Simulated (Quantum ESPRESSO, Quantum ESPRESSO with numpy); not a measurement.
## Zn2SeS: pressure against V/V0, fitted and tested on a withheld row

System: Zn2SeS, 2 Zn, 1 Se and 1 S in the cell, space group R3m. Cell as run: a = 6.727, b = 6.727, c = 6.727 Å, angles 33.5, 33.5, 33.5°, 4 atoms. From the study “Zn2SeS: band edges against volume”.

Method: DFT PBEsol, scalar-relativistic, plane waves, GBRV ultrasoft pseudopotentials (Quantum ESPRESSO 7.5). Settings shared by all rows: cutoff 45 Ry, 6×6×6 k-mesh. A parabola through the 5 volumes nearest rest with the conduction minimum at Γ gives dE_g/dlnV = -3.70 eV at V/V0 = 1, and the pressures give a bulk modulus of 72 GPa there, so the gap moves by 51 meV/GPa. Semilocal functionals usually give gaps that are too small, and light masses that are too light along with them. Spin–orbit coupling is left out, which can shift and split bands of the heavier elements.

Computed values, one withheld:

| V/V0 | pressure (GPa) |
| --- | --- |
| 0.88 | 12.32 |
| 0.91 | 8.44 |
| 0.94 | ? |
| 0.96 | 3.26 |
| 0.98 | 1.55 |
| 1 | 0.03 |
| 1.02 | -1.34 |
| 1.04 | -2.57 |
| 1.06 | -3.67 |

Choose a law, fit it, and give the withheld pressure (V/V0 = 0.94).

**Law.** The bulk modulus is B = −dP/d ln V, and it changes with volume, so the pressure is fitted as a parabola in u = ln(V/0.98). In symbols, P = c0 + c1 u + c2 u², with pressure in GPa.

**Fit.** Least squares on 8 rows gives c0 = 1.5488, c1 = -80.2536 and c2 = 181.096.

| V/V0 | u | computed | fit | computed − fit |
| --- | --- | --- | --- | --- |
| 0.88 | -0.10763 | 12.32 | 12.284 | 0.036 |
| 0.91 | -0.074108 | 8.44 | 8.491 | -0.051 |
| 0.96 | -0.020619 | 3.26 | 3.281 | -0.021 |
| 0.98 | 0 | 1.55 | 1.549 | 0.001 |
| 1 | 0.020203 | 0.03 | 0.001 | 0.029 |
| 1.02 | 0.040005 | -1.34 | -1.372 | 0.032 |
| 1.04 | 0.059423 | -2.57 | -2.581 | 0.011 |
| 1.06 | 0.078472 | -3.67 | -3.634 | -0.036 |

At V = 0.98, where u = 0, the slope gives B = −dP/d ln V = 80.3 GPa. The fit crosses zero pressure at u = 0.0202, V = 1.

**Prediction.** At V/V0 = 0.94, u = -0.041673, so the law predicts 5.208 GPa. The computed value is 5.16 GPa, 0.048 below the prediction (0.9 % of it). The row lies between fitted rows, so this is an interpolation. The miss is 1.6 times the rms residual of the fit, 0.031.

Measured cost of this study's runs, whether or not they are used above (Quantum ESPRESSO's pw.x, PBEsol, Zn2SeS, 4 atoms, cutoff 45 Ry), all on 4 MPI ranks of Arm Neoverse V1, shared host:

| run | k-mesh | dense mesh | runs | wall time |
| --- | --- | --- | --- | --- |
| SCF | 6×6×6 | – | 2 | 38 to 59 s each |
| cell relaxation | 6×6×6 | – | 10 | 1.7 to 5.2 min each |
| states at fixed density | 12×12×12 | 12×12×12 | 9 | 2.7 to 2.9 min each |
| bands at fixed density | – | – | 18 | 50 s to 1.9 min each |

Each time is that of one step. Some steps read the files of earlier runs, which need not all be listed here.

[Hosts, paths, dates, database ids (printed as entryN), source tags and the programs' standing remarks are cut or masked in the printed files.]
